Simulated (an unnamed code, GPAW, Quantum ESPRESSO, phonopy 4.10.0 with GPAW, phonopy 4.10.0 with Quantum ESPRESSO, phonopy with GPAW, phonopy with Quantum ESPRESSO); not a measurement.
## HfPbO3 (Pm-3m): zone-centre modes from displaced atoms

Aim: the zone-centre modes of HfPbO3 (Pm-3m) from the forces on displaced atoms, in more than one program.

Program: Quantum ESPRESSO 7.5. Level of theory: DFT LDA, scalar-relativistic, plane waves, JTH PAW pseudopotentials (first level). Results are calculated unless marked as measured.

Report form: the programs' logs are mostly left out.

**1. Starting point**

It takes space group Pm-3m (No. 221, cubic). Conventional cell: a = 4.155 Å, b = 4.155 Å, c = 4.155 Å, α = 90.00°, β = 90.00°, γ = 90.00°. Nearest to Hf lie 6 O at 2.08 Å. Pb has 12 O at 2.94 Å nearest. O has 2 Hf at 2.08 Å nearest. Farther neighbours and most contacts between anions are not listed.

As a file:

```cif
data_structure
_symmetry_space_group_name_H-M 'P 1'
_symmetry_Int_Tables_number 1
_cell_length_a 4.1555
_cell_length_b 4.1555
_cell_length_c 4.1555
_cell_angle_alpha 90.000
_cell_angle_beta 90.000
_cell_angle_gamma 90.000
_cell_volume 71.76
loop_
_atom_site_label
_atom_site_type_symbol
_atom_site_fract_x
_atom_site_fract_y
_atom_site_fract_z
_atom_site_occupancy
Hf1 Hf 0.50000 0.50000 0.50000 1
Pb2 Pb 0.00000 0.00000 0.00000 1
O3 O 0.00000 0.50000 0.50000 1
O4 O 0.50000 0.00000 0.50000 1
O5 O 0.50000 0.50000 0.00000 1
```

**2. A probe with smearing**

A cheap run with smearing and empty bands tells whether the crystal has a gap, which sets the smearing width and the k meshes later on.

This step: DFT LDA, scalar-relativistic, plane waves, PAW; PAW set soft_1 (unnamed code).

input.yaml reads:

```yaml
crystal:
  lattice:
    - [4.155481, 0.0, 0.0]
    - [0.0, 4.155481, 0.0]
    - [0.0, 0.0, 4.155481]
  atoms:
    - { symbol: Hf, position: [0.5, 0.5, 0.5] }
    - { symbol: Pb, position: [0.0, 0.0, 0.0] }
    - { symbol: O, position: [0.0, 0.5, 0.5] }
    - { symbol: O, position: [0.5, 0.0, 0.5] }
    - { symbol: O, position: [0.5, 0.5, 0.0] }
kpoints:
  mp_grid: { grid: [4, 4, 4] }
hamiltonian:
  xc: lda
  pseudopotentials: { kind: paw, paw: { folder: soft_1 }, xc_functional: pbe }
scf:
  occupations: { method: gaussian, width: 0.1 }
output:
  forces: true
  stress: true
  eigenvalues: true
```

The run is started by

```sh
$ dft run input.yaml --threads 4 --pin off --max-ram 9216MiB --backend cpu --events-out ev --progress --plain --runs-dir out
```

It took 2.4 s on 4 threads of Intel Xeon at 2.50GHz (Skylake/Cascade Lake), shared host; peak memory 0.38 GiB.

Worked out from the results:

- pressure: -8.825 GPa
- gap on the k-mesh: 2.296 eV
- volume per atom: 14.35 Å³

A gap of 2.3 eV opens on this mesh, so the crystal is taken as an insulator; the start stands at -8.8 GPa.

**3. The level's own cell, Quantum ESPRESSO LDA**

A level has its own equilibrium cell, which is sought here; levels that aren't relaxed below take the first one's cell. Plane waves with JTH PAW potentials: the basis doesn't move with the atoms and converges with the cutoff.

This step: DFT LDA, scalar-relativistic, plane waves, JTH PAW pseudopotentials (Quantum ESPRESSO 7.5).

relax.py reads:

```python
import os
import numpy as np
from ase.io import read, write
from ase.calculators.espresso import Espresso, EspressoProfile
from ase.constraints import FixSymmetry
from ase.optimize import BFGS
from ase.filters import FrechetCellFilter

def calculator(label):
    return Espresso(profile=EspressoProfile(command='mpirun -n 4 pw.x -nk 4', pseudo_dir=os.path.abspath('pseudo')), directory=label,
                    pseudopotentials={'Hf': 'Hf.upf', 'Pb': 'Pb.upf', 'O': 'O.upf'}, kpts=(6, 6, 6),
                    input_data=dict(ecutwfc=68.0, ecutrho=340.0, occupations='smearing', smearing='gaussian', degauss=0.002, conv_thr=1e-10,
                                    mixing_beta=0.7, electron_maxstep=200, tprnfor=True, tstress=True))

atoms = read('POSCAR')
atoms.set_constraint(FixSymmetry(atoms, symprec=1e-3))
atoms.calc = calculator('relax')
opt = BFGS(FrechetCellFilter(atoms), trajectory='relax.traj')
if not opt.run(fmax=0.002, steps=80):
    raise RuntimeError('relaxation not converged')
print('cell', atoms.cell.cellpar().round(4), 'volume per atom', round(atoms.get_volume() / len(atoms), 4))
```

POSCAR reads:

```
Hf Pb O 
 1.0000000000000000
     4.1554810000000000    0.0000000000000000    0.0000000000000000
     0.0000000000000000    4.1554810000000000    0.0000000000000000
     0.0000000000000000    0.0000000000000000    4.1554810000000000
 Hf  Pb  O  
   1   1   3
Direct
  0.5000000000000000  0.5000000000000000  0.5000000000000000
  0.0000000000000000  0.0000000000000000  0.0000000000000000
  0.0000000000000000  0.5000000000000000  0.5000000000000000
  0.5000000000000000  0.0000000000000000  0.5000000000000000
  0.5000000000000000  0.5000000000000000  0.0000000000000000
```

The run is started by

```sh
$ python relax.py
```

The steps of the relaxation:

```csv
step,energy less that of the first step (eV),volume (Å³)
1,0.0000,71.76
2,-0.0328,71.20
3,-0.1337,67.30
4,-0.1349,67.60
5,-0.1348,67.58
```

```csv
"conventional cell, symmetrised",before,after,change
a (Å),4.155,4.073,-2.0 %
b (Å),4.155,4.073,-2.0 %
c (Å),4.155,4.073,-2.0 %
volume (Å³/atom),14.35,13.52,-5.8 %
```

Final coordinates:

```cif
data_structure
_symmetry_space_group_name_H-M 'P 1'
_symmetry_Int_Tables_number 1
_cell_length_a 4.0732
_cell_length_b 4.0732
_cell_length_c 4.0732
_cell_angle_alpha 90.000
_cell_angle_beta 90.000
_cell_angle_gamma 90.000
_cell_volume 67.58
loop_
_atom_site_label
_atom_site_type_symbol
_atom_site_fract_x
_atom_site_fract_y
_atom_site_fract_z
_atom_site_occupancy
Hf1 Hf 0.50000 0.50000 0.50000 1
Pb2 Pb 0.00000 0.00000 0.00000 1
O3 O 0.00000 0.50000 0.50000 1
O4 O 0.50000 0.00000 0.50000 1
O5 O 0.50000 0.50000 0.00000 1
```

Worked out from the results:

```
volume per atom : 13.52 Å³
```

The cutoff is raised for this step, since the stress converges more slowly than the forces and a low one would shrink the cell.

**4. Forces on displaced atoms, Quantum ESPRESSO LDA (own cell)**

At the zone centre all cells move alike, so single atoms of the unit cell are moved, by 0.01 Å along the few directions that symmetry leaves unlike.

forces.py reads:

```python
import os
import numpy as np
from ase.io import read, write
from ase.calculators.espresso import Espresso, EspressoProfile
from glob import glob

def calculator(label):
    return Espresso(profile=EspressoProfile(command='mpirun -n 4 pw.x -nk 4', pseudo_dir=os.path.abspath('pseudo')), directory=label,
                    pseudopotentials={'Hf': 'Hf.upf', 'Pb': 'Pb.upf', 'O': 'O.upf'}, kpts=(6, 6, 6),
                    input_data=dict(ecutwfc=50.0, ecutrho=250.0, occupations='smearing', smearing='gaussian', degauss=0.002, conv_thr=1e-10,
                                    mixing_beta=0.7, electron_maxstep=200, tprnfor=True, tstress=False))

forces = []
for name in sorted(glob('POSCAR-*')):
    atoms = read(name, format='vasp')
    atoms.calc = calculator(name.replace('POSCAR', 'disp'))
    forces.append(atoms.get_forces())
    print(name, 'energy', round(atoms.get_potential_energy(), 6), 'eV  largest force', round(float(abs(forces[-1]).max()), 5), 'eV/A', flush=True)
np.save('forces.npy', np.array(forces))
```

POSCAR reads:

```
Hf Pb O 
 1.0000000000000000
     4.0731880000000009    0.0000000000000000    0.0000000000000000
     0.0000000000000000    4.0731880000000009    0.0000000000000000
     0.0000000000000000    0.0000000000000000    4.0731880000000009
 Hf  Pb  O  
   1   1   3
Direct
  0.5000000000000000  0.5000000000000000  0.5000000000000000
  0.0000000000000000  0.0000000000000000  0.0000000000000000
  0.0000000000000000  0.5000000000000000  0.5000000000000000
  0.5000000000000000  0.0000000000000000  0.5000000000000000
  0.5000000000000000  0.5000000000000000  0.0000000000000000
```

displace.py reads:

```python
import phonopy
from phonopy.interface.calculator import read_crystal_structure, write_supercells_with_displacements

cell, info = read_crystal_structure('POSCAR', interface_mode='vasp')
ph = phonopy.Phonopy(cell, supercell_matrix=[1, 1, 1], primitive_matrix='P')
ph.generate_displacements(distance=0.01)
write_supercells_with_displacements('vasp', ph.supercell, ph.supercells_with_displacements)
ph.save('phonopy_disp.yaml')
print(len(ph.supercells_with_displacements), 'displaced supercells of', len(ph.supercell), 'atoms')
```

The run is started by

```sh
$ python displace.py
$ python forces.py
```

The largest force components lie between 0.027 and 0.14 eV/Å. The forces are taken at 50 Ry, well under the cutoff of the relaxation, so they carry a larger basis error.

**5. Force constants by phonopy, Quantum ESPRESSO LDA (own cell)**

Forces over shifts give the constants, symmetry fills in the rest, and the drift of the forces is removed so that the acoustic modes vanish at Γ.

phonons.py reads:

```python
import numpy as np
import phonopy

ph = phonopy.load('phonopy_disp.yaml', produce_fc=False, is_nac=False)
f = np.load('forces.npy')
ph.forces = f - f.mean(axis=1, keepdims=True)
ph.produce_force_constants()
ph.symmetrize_force_constants()
ph.run_qpoints([[0, 0, 0]])
print('THz', np.round(ph.qpoints.frequencies[0], 3))
ph.set_irreps([0, 0, 0], degeneracy_tolerance=0.05)
ph.show_irreps()
```

The run is started by

```sh
$ python phonons.py
```

Worked out from the results:

* highest optical zone-centre mode (no LO-TO term): 608.0 cm⁻¹
* lowest optical zone-centre mode: -122.1 cm⁻¹

No LO-TO term; unit eigenvectors of the mass-weighted matrix. The modes at Γ (shares of kinetic energy by element, %) (negative means imaginary):

```csv
mode,frequency (cm⁻¹),symmetry,Hf %,Pb %,O %
1,-122.1,T1u,5,33,62
2,-122.1,T1u,5,33,62
3,-122.1,T1u,5,33,62
4,0.0,T1u,41,48,11
5,0.0,T1u,41,48,11
6,0.0,T1u,41,48,11
7,103.7,T2u,0,0,100
8,103.7,T2u,0,0,100
9,103.7,T2u,0,0,100
10,146.7,T1u,51,19,30
11,146.7,T1u,51,19,30
12,146.7,T1u,51,19,30
13,608.0,T1u,3,0,97
14,608.0,T1u,3,0,97
15,608.0,T1u,3,0,97
```

Displacements in mode 3 (-122.1 cm⁻¹), the largest set to 1:
```
Hf1 -0.01 -0.02 -0.13
Pb2  0.03  0.05  0.30
O3  -0.04 -0.17 -1.00
O4  -0.09 -0.07 -1.00
O5  -0.09 -0.17 -0.42
```

Displacements in mode 12 (146.7 cm⁻¹), the largest set to 1:
```
Hf1  0.55  0.01 -0.02
Pb2 -0.32  0.00  0.01
O3  -0.06 -0.01  0.03
O4  -1.00  0.00  0.03
O5  -1.00 -0.01  0.00
```

The lowest optical mode at Γ is imaginary, 122i cm⁻¹.

**6. Relaxing the cell, GPAW LDA**

A level has its own equilibrium cell, which is sought here; levels that aren't relaxed below take the first one's cell. Plane waves don't move with the atoms and converge with the cutoff; the PAW setups add fixed atomic parts.

This step: DFT LDA, scalar-relativistic, plane waves, GPAW PAW setups (GPAW 26.7.0).

relax.py reads:

```python
import os
import numpy as np
from ase.io import read, write
from gpaw import GPAW, PW, FermiDirac
from ase.constraints import FixSymmetry
from ase.optimize import BFGS
from ase.filters import FrechetCellFilter

def calculator(label):
    return GPAW(mode=PW(850), xc='LDA', kpts={'size': (6, 6, 6), 'gamma': True}, occupations=FermiDirac(0.01),
                convergence={'forces': 1e-4, 'density': 1e-7}, maxiter=200, txt=label + '.txt')

atoms = read('POSCAR')
atoms.set_constraint(FixSymmetry(atoms, symprec=1e-3))
atoms.calc = calculator('relax')
opt = BFGS(FrechetCellFilter(atoms), trajectory='relax.traj')
if not opt.run(fmax=0.002, steps=80):
    raise RuntimeError('relaxation not converged')
print('cell', atoms.cell.cellpar().round(4), 'volume per atom', round(atoms.get_volume() / len(atoms), 4))
```

POSCAR is that of step 4.

The run is started by

```sh
$ mpirun -n 4 gpaw python relax.py
```

Step by step:

```csv
step,energy less that of the first step (eV),volume (Å³)
1,0.0000,67.58
2,-0.0006,67.65
3,-0.0023,68.07
```

```csv
"conventional cell, symmetrised",before,after,change
a (Å),4.073,4.083,+0.2 %
b (Å),4.073,4.083,+0.2 %
c (Å),4.073,4.083,+0.2 %
volume (Å³/atom),13.52,13.61,+0.7 %
```

Final coordinates:

```xyz
5
Lattice="4.0830 0.0000 0.0000 0.0000 4.0830 0.0000 0.0000 0.0000 4.0830" Properties=species:S:1:pos:R:3 pbc="T T T"
Hf    2.0415    2.0415    2.0415
Pb    0.0000    0.0000    0.0000
O     0.0000    2.0415    2.0415
O     2.0415    0.0000    2.0415
O     2.0415    2.0415    0.0000
```

Worked out from the results:

```yaml
volume_per_atom: 13.61 Å³
```

Its volume is 0.7 % above that of the first level. The cutoff is raised for this step, since the stress converges more slowly than the forces and a low one would shrink the cell.

**7. Displaced cells, GPAW LDA (own cell)**

forces.py reads:

```python
import os
import numpy as np
from ase.io import read, write
from gpaw import GPAW, PW, FermiDirac
from glob import glob
from ase.parallel import parprint, world

def calculator(label):
    return GPAW(mode=PW(650), xc='LDA', kpts={'size': (6, 6, 6), 'gamma': True}, occupations=FermiDirac(0.01),
                convergence={'forces': 1e-4, 'density': 1e-7}, maxiter=200, txt=label + '.txt')

forces = []
for name in sorted(glob('POSCAR-*')):
    atoms = read(name, format='vasp')
    atoms.calc = calculator(name.replace('POSCAR', 'disp'))
    forces.append(atoms.get_forces())
    parprint(name, 'energy', round(atoms.get_potential_energy(), 6), 'eV  largest force', round(float(abs(forces[-1]).max()), 5), 'eV/A', flush=True)
if world.rank == 0:
    np.save('forces.npy', np.array(forces))
```

POSCAR reads:

```
Hf Pb O 
 1.0000000000000000
     4.0829698000000016    0.0000000000000000    0.0000000000000000
     0.0000000000000000    4.0829698000000016    0.0000000000000000
     0.0000000000000000    0.0000000000000000    4.0829698000000016
 Hf  Pb  O  
   1   1   3
Direct
  0.5000000000000000  0.5000000000000000  0.5000000000000000
  0.0000000000000000  0.0000000000000000  0.0000000000000000
  0.0000000000000000  0.5000000000000000  0.5000000000000000
  0.5000000000000000  0.0000000000000000  0.5000000000000000
  0.5000000000000000  0.5000000000000000  0.0000000000000000
```

displace.py is that of step 4.

The run is started by

```sh
$ python displace.py
$ mpirun -n 4 gpaw python forces.py
```

Numbers from this step:

| Item | Value |
| --- | --- |
| net force left over, by displaced cell | 0, 0, 5.00e-5 eV/Å |

The largest force components lie between 0.026 and 0.14 eV/Å. The forces are taken at 650 eV, well under the cutoff of the relaxation, so they carry a larger basis error.

**8. Force constants by phonopy, GPAW LDA (own cell)**

phonons.py is that of step 5.

The run is started by

```sh
$ python phonons.py
```

Numbers from this step:

| Property | Result |
| --- | --- |
| highest optical zone-centre mode (no LO-TO term) | 601.5 cm⁻¹ |
| lowest optical zone-centre mode | -129.4 cm⁻¹ |

No LO-TO term; unit eigenvectors of the mass-weighted matrix. The modes at Γ (shares of kinetic energy by element, %) (negative means imaginary):

```csv
mode,frequency (cm⁻¹),symmetry,Hf %,Pb %,O %
1,-129.4,T1u,4,31,65
2,-129.4,T1u,4,31,65
3,-129.4,T1u,4,31,65
4,0.0,T1u,41,48,11
5,0.0,T1u,41,48,11
6,0.0,T1u,41,48,11
7,83.6,T2u,0,0,100
8,83.6,T2u,0,0,100
9,83.6,T2u,0,0,100
10,140.7,T1u,52,21,27
11,140.7,T1u,52,21,27
12,140.7,T1u,52,21,27
13,601.5,T1u,3,0,97
14,601.5,T1u,3,0,97
15,601.5,T1u,3,0,97
```

The highest optical mode goes from 608 cm⁻¹ in the first level to 602 cm⁻¹, in a cell 0.7 % larger, which alone would push it that way.

**9. The two compared: Quantum ESPRESSO LDA JTH PAW 50 (own cell) and GPAW LDA 650 (own cell)**

Both runs label their modes, so like is set beside like.

Worked out from the results:

```yaml
root_mean_square_difference: 11.56 cm⁻¹
largest_difference: 20.1 cm⁻¹
```

Optical modes, paired by symmetry label. Frequencies side by side, by row:

```csv
q (reciprocal lattice),mode,Quantum ESPRESSO LDA JTH PAW 50 (own cell) (cm⁻¹),GPAW LDA 650 (own cell) (cm⁻¹)
0 0 0,1,-122.1,-129.4
0 0 0,2,-122.1,-129.4
0 0 0,3,-122.1,-129.4
0 0 0,7,103.7,83.62
0 0 0,8,103.7,83.62
0 0 0,9,103.7,83.62
0 0 0,10,146.7,140.7
0 0 0,11,146.7,140.7
0 0 0,12,146.7,140.7
0 0 0,13,608,601.5
0 0 0,14,608,601.5
0 0 0,15,608,601.5
```

The largest difference on the solved modes is 20.1 cm⁻¹, 3.3 % of the first level's highest frequency, on a mode that goes from 104 to 84 cm⁻¹.

(Part 1 of 2 ends here.)

[Host names and launcher messages were left out of these logs when they were recorded.]

[Logs are printed without paths, hosts, clocks, repeated set-up lines and the standing remarks that a program may print on its own settings, such as how far it seeks lower states.]

[Hosts, paths, dates, database ids (printed as entryN), source tags and the programs' standing remarks are cut or masked in the printed files.]
